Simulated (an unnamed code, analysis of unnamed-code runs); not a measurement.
# Charge state +1 of V_O (site 2) in Li2Si2O5 (Ccc2), part 2 of 2

Aim: the structure, spin and electronic states of V_O (site 2) in Li2Si2O5 (Ccc2) with charge +1. The model is a cell of 216 host atoms with 1 O taken out.

unnamed code; plane-wave PAW DFT, PBEsol; relaxation and single points of a defect supercell at fixed charge in a uniform background.

So far: The structure; Geometry, PBEsol.

## 3. Single point

Level of this step: plane-wave PAW DFT, PBEsol; single point of a charged defect supercell on the structure relaxed with PBEsol (unnamed code).

This run also reports how far each state near the gap is spread, and the spin density at the nuclei.

qp1_M1.point/input.yaml

```yaml
crystal:
  checkpoint: "../qp1_M1.relax_smeared.run"
  host: checkpoint
total_charge: 1
basis:
  ecutwfc: 420
  xc_grid: 2
hamiltonian:
  xc: pbesol
kpoints:
  mp_grid: { grid: [1, 1, 1] }
magnetization:
  spin_polarized: true
  initial_magnetization: 1
  spin_locking: { lock_magnetization: hard }
scf:
  occupations: { method: fermi_dirac, width: 0.01 }
  max_iter: 100
output:
  forces: true
  eigenvalues: true
  charged_corrections:
    epsilon: [2.52, 2.54, 2.57]
    static_epsilon: [5.05, 4.97, 5.61]
    defect_position: [0.452565, 0.362839, 0.643439]
  eigenstates: { localisation: true }
  populations: true
  efg: {}
  band_densities: [{ bands: [v1, v1] }, { bands: [c1, c1] }]
  write_density: true
  write_potential: true
  volumetric_format: npy
  elf: true
checkpoint:
  read: "../qp1_M1.relax_smeared.run"
  write: "../qp1_M1.point.run"
  compress: false
  write_wavefunctions: false
  write_every: 100000
```

On the command line:

```
$ dft run input.yaml --threads 4 --pin off --max-ram 15073MiB --backend cpu --events-out ev --progress --plain --runs-dir out
```

Numbers of over 12 decimals in the logs are rounded to 6 here.

The program printed:

```text
[...]
crystal.checkpoint: the structure is that of <dir>, a `relax` run, at its step 12: its result, under pbesol at a charge of 1 e; 215 atoms read, 0 with a starting moment; crystal.structure_sha256 for this input is
[...]
Crystal: 215 atoms, lattice volume = 2456.371 Å³
Basis set: ecut = 420 eV, 47987 PW (Γ), exchange–correlation on 160×200×200 points (8 copies of the dense FFT grid, shifted against one another)
Bands: 740, of which v1, the nominal top of the filled ones, is band 525 counted from 1 (524 counted from 0)
Symmetry: 1 space group operations
[...]
k-points: 1
[...]
Starting moments: Σ|m| = 1 μB on 215 of 215 sites; this step starts from the density that it was given
[...]
SCF iter   1: F=—  HF=-106587.942735 eV  |F-HF|=—  |Δ(HF+E_count)|=         —  Δρ=7.06e-7 (↑7.06e-7 ↓7.00e-7)  dr2=3.06e-8  dr2_m=1.42e-10  M=1.000 μB ∫|m|=1.046 μB  β_m=0.30  ethr=9.27e-12  ⟨swp⟩=4.0  Hψ=3469  notcnv=0
[...]
SCF iter   2: F=-106587.942735 eV  HF=-106587.942735 eV  |F-HF|=6.17e-9  |Δ(HF+E_count)|=   2.62e-9  Δρ=4.74e-7 (↑4.74e-7 ↓4.70e-7)  dr2=1.61e-8  dr2_m=7.54e-11  M=1.000 μB ∫|m|=1.046 μB  ethr=2.91e-12  ⟨swp⟩=6.0  Hψ=6213  notcnv=0
SCF 1 converged in 2 iterations: F = -106587.942735 eV  dr2 = 1.61e-8
[...]
SCF converged after 2 iterations
Magnetization: 1.0000 μB (525.0000 up, 524.0000 down)
Absolute magnetization: 1.0496 μB (∫|ρ↑−ρ↓|, with the PAW one-centre terms)
[...]
Per-site moments (μB) at R_I (Å): [(9.357937226230678e-6, 0.798475), (9.104259962431342e-6, 0.795650), (1.4748211280132565e-7, 0.797781), [... 212 left out ...]
Free energy (F): -106587.942735 eV
[...]
Internal energy: -106587.942735 eV  (E = F + TS)
E sigma→0 (E₀):  -106587.942735 eV
Fermi energy:    3.427804 (↑ 5.318409, ↓ 3.288592) eV
[...]
--- Forces (eV/Å), atoms counted from 1 ---
  atom   1  Li    -0.00051266     0.00068111     0.00072176
  atom   2  Li    -0.00077013    -0.00064029     0.00055824
  [... 49 atoms left out ...]
  atom  52  Si     0.00187035     0.00160577    -0.00701229
  [... 5 atoms left out ...]
  atom  58  O     -0.00274709    -0.00037820     0.00879802
  [... 1 atom left out ...]
  atom  60  O     -0.00344924    -0.00424580     0.00073810
  [... 14 atoms left out ...]
  atom  75  Li     0.00308365    -0.00090081     0.00142489
  [... 11 atoms left out ...]
  atom  87  Si     0.00035438     0.00148442     0.00209278
  [... 74 atoms left out ...]
  atom 162  O      0.00192706     0.00089869    -0.00006246
  [... 11 atoms left out ...]
  atom 174  O      0.00222308     0.00044939    -0.00063177
  [... 15 atoms left out ...]
  atom 190  Si    -0.00118047     0.00097406     0.00386290
  [... 13 atoms left out ...]
  atom 204  O     -0.00158102    -0.00033052    -0.00194794
  [... 5 atoms left out ...]
  atom 210  O      0.00084570    -0.00392530    -0.00244178
  [... 5 atoms left out ...]
  max |Σ_I F_I| component: 4.50e-5 eV/Å
--- PAW observables at the nuclei: V_zz in 10²¹ V/m², potentials from the cell's mean, atoms counted from 1 ---
  [... 102 lines on atoms farther from the defect left out ...]
  atom  52  Si V_zz =    +6.191067   η = 0.6466   by run symmetry: allowed
            electrostatic potential = -1354.083533 V   contact ρ = 12755.255002 e/Å³   contact ρ_s (e/Å³): all electrons +1.621227, valence +1.633174
  [... 10 lines on atoms farther from the defect left out ...]
  atom  58  O  V_zz =    +9.785157   η = 0.3453   by run symmetry: allowed
[...]
atom  60  O  V_zz =    +5.794063   η = 0.8127   by run symmetry: allowed
[...]
atom  75  Li V_zz =    +0.327784   η = 0.1002   by run symmetry: allowed
[...]
atom  87  Si V_zz =    -4.072716   η = 0.6404   by run symmetry: allowed
[...]
atom 162  O  V_zz =    +5.336356   η = 0.6874   by run symmetry: allowed
[...]
atom 174  O  V_zz =    +8.590240   η = 0.6201   by run symmetry: allowed
[...]
atom 190  Si V_zz =    +6.760512   η = 0.6849   by run symmetry: allowed
[...]
atom 204  O  V_zz =    +9.543852   η = 0.2098   by run symmetry: allowed
[...]
atom 210  O  V_zz =    +8.209413   η = 0.8512   by run symmetry: allowed
[...]
F Makov-Payne    = n/a  (the rows are of the electrons' constant alone; dft place-levels tells what screens the charge)
[...]
--- Band table (eV) ---
[...]
--- Löwdin populations: 215 sites ---
  site symbol       q [e]    m [muB]
     0     Li      2.2181     0.0000
     1     Li      2.2187     0.0001
  [... 49 atoms left out ...]
    51     Si      2.5653     0.2543
  [... 5 atoms left out ...]
    57      O      6.7538     0.0478
  [... 1 atom left out ...]
    59      O      6.8802     0.0939
  [... 14 atoms left out ...]
    74     Li      2.2172     0.0095
  [... 11 atoms left out ...]
    86     Si      2.3278    -0.0002
  [... 74 atoms left out ...]
   161      O      6.8900     0.1068
  [... 11 atoms left out ...]
   173      O      6.7856     0.0312
  [... 15 atoms left out ...]
   189     Si      2.5456     0.2358
  [... 13 atoms left out ...]
   203      O      6.7524     0.0486
  [... 5 atoms left out ...]
   209      O      6.7714     0.0364
  [... 5 atoms left out ...]
  spilling = 0.012483 (of n_electrons = 1049.000000)
--- Band densities, each state counted as filled ---
  window                                       electrons  max residual (eV)  cut levels
  bands: [v1, v1]                    1.000000 + 1.000000             2.0e-5           0
  bands: [c1, c1]                    1.000000 + 1.000000             1.3e-5           0
```

The job ended after 2.1 min (4 threads of Arm Neoverse V2, shared host; peak memory 7.4 GiB).

States next to the filling edge at the first k-point, on the run's own zero (eigenstates.tsv). The participation number counts the atoms that a state is spread over, of 215; bands count from 0.

```csv
spin,band,energy (eV),occupation,participation,largest share on,share
down,518,2.515,1.00,18.5,O94,0.15
down,519,2.551,1.00,28.9,O107,0.09
down,520,2.560,1.00,25.1,O124,0.11
down,521,2.564,1.00,47.2,O127,0.06
down,522,2.576,1.00,39.6,O23,0.07
down,523,2.620,1.00,41.1,O127,0.06
down,524,3.957,0.00,6.6,Si52,0.25
down,525,7.822,0.00,191.4,O201,0.01
down,526,8.271,0.00,12.0,Si190,0.19
down,527,8.569,0.00,165.8,O58,0.01
down,528,8.896,0.00,41.5,Li75,0.09
up,519,2.551,1.00,28.8,O107,0.09
up,520,2.559,1.00,25.4,O124,0.10
up,521,2.563,1.00,45.1,O127,0.06
up,522,2.575,1.00,38.9,O23,0.07
up,523,2.620,1.00,40.9,O127,0.06
up,524,2.899,1.00,8.4,Si52,0.21
up,525,7.738,0.00,7.6,Si190,0.24
up,526,7.808,0.00,165.6,Si190,0.03
up,527,8.546,0.00,134.2,O58,0.02
up,528,8.631,0.00,17.0,Li75,0.16
up,529,8.929,0.00,101.8,Si52,0.03
```

Under PBEsol at the zone centre alone, the highest filled state is spin up, spread over 8 of 215 atoms, and the lowest empty one, 1.06 eV above it, is spin down, spread over 7 of 215 atoms.

Löwdin populations of the atoms near the centre, and their excess over far atoms of the same element, which can also hold differences between inequivalent host sites (the log counts sites from 0):

```csv
atom,distance from the centre (Å),electrons,excess
Si52,1.61,2.565,0.236
Si190,1.70,2.546,0.216
Li75,2.22,2.217,-0.001
O60,2.36,6.880,0.014
O210,2.48,6.771,-0.095
O58,2.52,6.754,-0.112
O162,2.63,6.890,0.024
O204,2.64,6.752,-0.114
```

The largest moments in the atoms' spheres: O162 0.08, O60 0.07, O204 0.04, O58 0.04, O210 0.03, O174 0.03 μB.

Isotropic hyperfine couplings from the contact spin densities (Fermi contact term with core polarisation, no dipolar part), the largest:

```csv
atom,isotope,distance from the centre (Å),contact spin density (e/Å³),A (MHz)
Si52,29Si,1.61,1.62,-213.5
Si190,29Si,1.70,1.37,-180.9
O204,17O,2.64,0.521,-46.8
O174,17O,2.69,0.466,-41.9
O58,17O,2.52,0.292,-26.2
O162,17O,2.63,0.191,-17.2
O60,17O,2.36,0.180,-16.2
O210,17O,2.48,0.161,-14.5
Si154,29Si,4.33,0.0796,-10.5
Si188,29Si,4.17,0.0695,-9.1
```

Spin density in the bc plane at fractional x = 0.453, through the centre, with atoms of Li and Si and O within 0.45 Å of it.

Values in units of 1e-2 e/Å³, 13 rows by 16 columns, each cell a mean:
```
0.0 0.0 0.0 0.0 0.0 0.1 0.1 0.0 0.0 0.0 0.0 0.0 0.0 0.0 0.0 0.0
0.0 0.0 0.0 0.0 0.0 0.0 0.0 0.0 0.0 0.0 0.0 0.0 0.0 0.0 0.0 0.0
0.0 0.0 0.0 0.0 0.0 0.0 0.0 0.0 0.0 0.0 0.0 0.0 0.0 0.0 0.0 0.0
0.0 0.0 0.0 0.0 0.3 1.4 0.9 0.1 0.0 0.0 0.0 0.0 0.0 0.0 0.0 0.0
0.0 0.0 0.0 0.0 1.7 8.4 4.8 0.4 0.0 0.0 0.0 0.0 0.0 0.0 0.0 0.0
0.0 0.0 0.0 0.0 1.0 9.0 4.2 0.1 0.0 0.0 0.0 0.0 0.0 0.0 0.0 0.0
0.0 0.0 0.0 0.0 0.0 0.1 0.0 0.0 0.0 0.0 0.0 0.0 0.0 0.0 0.0 0.0
0.0 0.0 0.0 0.0 0.0 0.0 0.0 0.0 0.0 0.0 0.0 0.0 0.0 0.0 0.0 0.0
0.0 0.0 0.0 0.0 0.0 0.1 0.1 0.0 0.0 0.0 0.0 0.0 0.0 0.0 0.0 0.0
0.0 0.0 0.0 0.0 0.0 0.0 0.0 0.0 0.0 0.0 0.0 0.0 0.0 0.0 0.0 0.0
0.0 0.0 0.0 0.0 0.0 0.0 0.0 0.0 0.0 0.0 0.0 0.0 0.0 0.0 0.0 0.0
0.0 0.0 0.0 0.0 0.0 0.0 0.0 0.0 0.0 0.0 0.0 0.0 0.0 0.0 0.0 0.0
0.0 0.0 0.0 0.0 0.0 0.0 0.0 0.0 0.0 0.0 0.0 0.0 0.0 0.0 0.0 0.0
```
Columns run along b (14.7 Å), rows up along c (14.4 Å). Atoms in or near the plane, at fractional coordinates: Li at (0.06, 0.03), Li at (0.94, 0.20), Si at (0.65, 0.03), Si at (0.35, 0.20), O at (0.07, 0.17), O at (0.93, 0.33), O at (0.36, 0.31), O at (0.64, 0.14), Li at (0.06, 0.36), Li at (0.94, 0.53), Si at (0.65, 0.36), Si at (0.35, 0.53), O at (0.07, 0.50), O at (0.93, 0.67) and more.

ELF in the bc plane at fractional x = 0.453, through the centre, with atoms of Li and Si and O within 0.45 Å of it. It is the smooth field of the valence electrons, not physical close to the nuclei.

Ten even steps from '0' (0.00) to '9' (0.91), each cell a mean:
```
10000000000268658840000113542245410479986
00111000000137888620000001110001000134431
15776410244322343210000012321000000001430
48988621367631332111001478887400000001440
48998620255313653100002687478500000000000
02344200011002332000000368986200000001100
02420000000001221000000122322345410256764
12420000000035764200001122322577621488897
10000000000158997300000113542246410378986
00010000122248997410000001110001000134431
15776411477642333432000012321000000001430
48988621588741212322001478887300000001540
48998620255322442110002687478500000000000
02444200000001110000000368986200000001100
01420000000012332100001122322345310256763
12530000000158888730011222222467521488897
10000000000268658840000113542245410479986
00110000000137987510000001110001000134431
15776411255422232110000012321000000001330
48988621377631222211001578887300000001540
48998620255312552100002687478400000000000
02444200011001221000000368986200000001100
01420000000001221000000122322345411257764
12530000000147888620011222322467521488897
```
Columns run along b (14.7 Å), rows up along c (14.4 Å). Atoms in or near the plane, at fractional coordinates: Li at (0.06, 0.03), Li at (0.94, 0.20), Si at (0.65, 0.03), Si at (0.35, 0.20), O at (0.07, 0.17), O at (0.93, 0.33), O at (0.36, 0.31), O at (0.64, 0.14), Li at (0.06, 0.36), Li at (0.94, 0.53), Si at (0.65, 0.36), Si at (0.35, 0.53), O at (0.07, 0.50), O at (0.93, 0.67) and more.

Valence density in the bc plane at fractional x = 0.453, through the centre, with atoms of Li and Si and O within 0.45 Å of it. It is the smooth field of the valence electrons, not physical close to the nuclei.

Ten steps, logarithmic in the rise over the least value, from '0' (0.0 e/Å³) to '9' (6.6 e/Å³), each cell a mean:
```
11110000000147998520001223433332211246764
11111000000135776310000112221110000123321
23443211122333443210000112321000000003662
35786421234433333211000247874200000003662
25675311123333443210001369986310000001111
12332100001112232100000246764210000011111
14651000000001111000001123333333211134442
25651000000001111000001233333444321357874
21110000000012221100001123433333211246764
11111000111223332110000112221110000123321
23443211234443233321000112321000000003662
35786422345543333321000247874200000004762
25775311123323333210001369986210000001111
12332100000011221100000246764210000011111
14651000000012332100001233333332211234432
25751000000135786310001233333444321357874
21110000000147998520001223433332211246764
11111000001135775310000112221110000123321
23443211123333333210000112321000000003662
35786421234443333221001257874200000003763
25775311123333443210001369986200000001111
12332100000111222100000246764210000011111
14651000000012222100001233333332211234442
24751000000125776310001233333444321357874
```
Columns run along b (14.7 Å), rows up along c (14.4 Å). Atoms in or near the plane, at fractional coordinates: Li at (0.06, 0.03), Li at (0.94, 0.20), Si at (0.65, 0.03), Si at (0.35, 0.20), O at (0.07, 0.17), O at (0.93, 0.33), O at (0.36, 0.31), O at (0.64, 0.14), Li at (0.06, 0.36), Li at (0.94, 0.53), Si at (0.65, 0.36), Si at (0.35, 0.53), O at (0.07, 0.50), O at (0.93, 0.67) and more.

From the caveats of place-levels on the PBEsol run of this state at the zone centre alone, each cut to its opening words:

- charge +1 (1 μB): its only k-point is the zone centre, where a defect's energies can be off by tenths of an eV or more
- charge +1 (1 μB): flagged: stability check not made

## 4. Outcome

- charge: +1
- total moment: 1.00 μB, locked in the input
- energy gained in the first finished relaxation of this state as set up: 15.84 eV, from the randomly displaced start
- largest displacement from the ideal sites: 0.34 Å
- atoms nearest to the centre: Si 1.61, Si 1.70, Li 2.22, O 2.36, O 2.48, O 2.52 Å
- correction by place-levels, image charge and alignment (PBEsol): 0.24 eV
- highest filled state at the first k-point: spin up, spread over 8 of 215 atoms
- lowest empty state at the first k-point: 1.06 eV above it, spin down, spread over 7 of 215 atoms
- largest contact hyperfine coupling: -214 MHz (29Si, Si52)

In words: At charge +1 the cell relaxes by 15.84 eV from its start (a figure that depends in part on that start) in its first finished relaxation; after the last one (PBEsol) atoms stand up to 0.34 Å from the ideal sites; at the first k-point the highest filled state is spread over 8 of 215 atoms and the lowest empty one lies 1.06 eV above it. place-levels (PBEsol) holds charge +1 at 1 μB, and puts (+1/0) at 0.47 eV above the valence top, with a gap of 5.21 eV. The energy fell by 15.836 eV from the randomly displaced start; against the sites as typed, O60 ends farthest off, by 0.34 Å, once the mean shift is taken out. Against a neutral run at the same places, place-levels reads the difference in charge as narrow (1.12 Å where it is widest against the cell, wide from 2.02 Å); the carrier so read can be that of either run. What this leaves open: PBEsol makes the gap too small and tends to spread out bound carriers.

[Logs are printed without paths, hosts, clocks, repeated set-up lines and the standing remarks that a program may print on its own settings, such as how far it seeks lower states.]

[Hosts, paths, dates, database ids (printed as entryN), source tags and the programs' standing remarks are cut or masked in the printed files.]

[A defect's name tells the site on which it was built; relaxed atoms can leave that site.]

[For some hosts the program warned that the k-mesh of the response run may be too coarse for force constants and the static dielectric constant; such warnings are not shown here.]
